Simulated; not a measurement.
# Static equation of state of R-3 (COD entry) Li6TeO6, displaced supercell (156 atoms)

The cell holds 156 atoms: 72 Li, 12 Te and 72 O. Cell: a = 15.551 Å, b = 15.552 Å, c = 6.854 Å, α = 90.0°, β = 90.0°, γ = 120.0°. It derives from Li6TeO6 (R-3, COD entry), repeated 2×2×1. The starting structure: R-3 (COD entry) Li6TeO6 (cell 7.92, 7.92, 6.964, 90, 90, 120), 2 x 2 x 1 conventional cells; every coordinate displaced by a Gaussian of 0.05 Å.

Calculated with an electronic-structure code: Kohn-Sham DFT, LDA, PAW (set soft_2), plane waves; cutoff 420 eV, k-mesh 1×1×2, fermi-dirac smearing of 0.05 eV. Cell and atoms were relaxed first, to V0 = 9.2026 Å³ an atom at a residual P0 = -0.014 GPa. The cell was then scaled evenly, and the atoms were relaxed at each volume.

| volume (Å³/atom) | pressure (GPa) |
| --- | --- |
| 8.2824 | ? |
| 8.6505 | 4.806 |
| 8.9265 | 2.038 |
| 9.4787 | -1.448 |
| 9.7548 | -1.904 |

**Question.** Fit the third-order Birch–Murnaghan equation to the rows given and extrapolate to the withheld row.

Worked fit:

Take the Eulerian strain f = ½[(V0/V)^(2/3) − 1] and the normalised pressure F = (P − P0) / [3f(1 + 2f)^(5/2)]. The third-order Birch–Murnaghan equation is then the line F = B0 + (3/2)B0(B′ − 4) f, so u = f and v = F.

| u = f | v = F (GPa) |
| --- | --- |
| 0.0210565 | 68.8189 |
| 0.0102567 | 63.3714 |
| -0.00975657 | 51.4726 |
| -0.0190504 | 36.4487 |

With n = 4: mean u = 6.2655e-4, mean v = 55.0279, Σ(u − ū)² = 0.0010051, Σ(u − ū)(v − v̄) = 0.76460. Slope b = 0.76460 / 0.0010051 = 760.71; intercept a = v̄ − b ū = 54.551.

So B0 = a = 54.6 GPa and B′ = 4 + 2b/(3a) = 13.3. At the withheld volume f = 0.03638, F = a + b f = 82.23 GPa, and P = P0 + 3f(1 + 2f)^(5/2) F.

Prediction at 8.2824: 10.68 GPa. The run gave 9.513 GPa, so the fit is high by 1.2 GPa (12 % of the value).

B′ = 13 lies outside the range of 3 to 6 that is common for dense crystals. The series isn't one smooth equation of state: even a line fitted to all rows, the withheld one included, misses F by up to 14.3 % and the count of bonds changes along the series. B0 and B′ are then only the numbers of this fit, not moduli of the material. Among the rows given, the largest miss of the fit is at 9.7548, by 0.19 GPa (1.6 % of the range of the table).

Limits: Static cells at zero temperature; the cell shape is held. The program notes that the SCF threshold of these relaxations is loose for the stress.

Wall times in the study that this comes from, which may hold more runs than are used here (LDA, Li6TeO6, 156 atoms, k-mesh 1×1×2, cutoff 420 eV), all on 4 threads of Arm Neoverse V2, shared host:

| run | runs | wall time |
| --- | --- | --- |
| SCF and DOS | 1 | 1.9 min |
| relaxation of atoms | 5 | 3.3 to 6.4 min each |

[Hosts, paths, dates, database ids (printed as entryN), source tags and the programs' standing remarks are cut or masked in the printed files.]
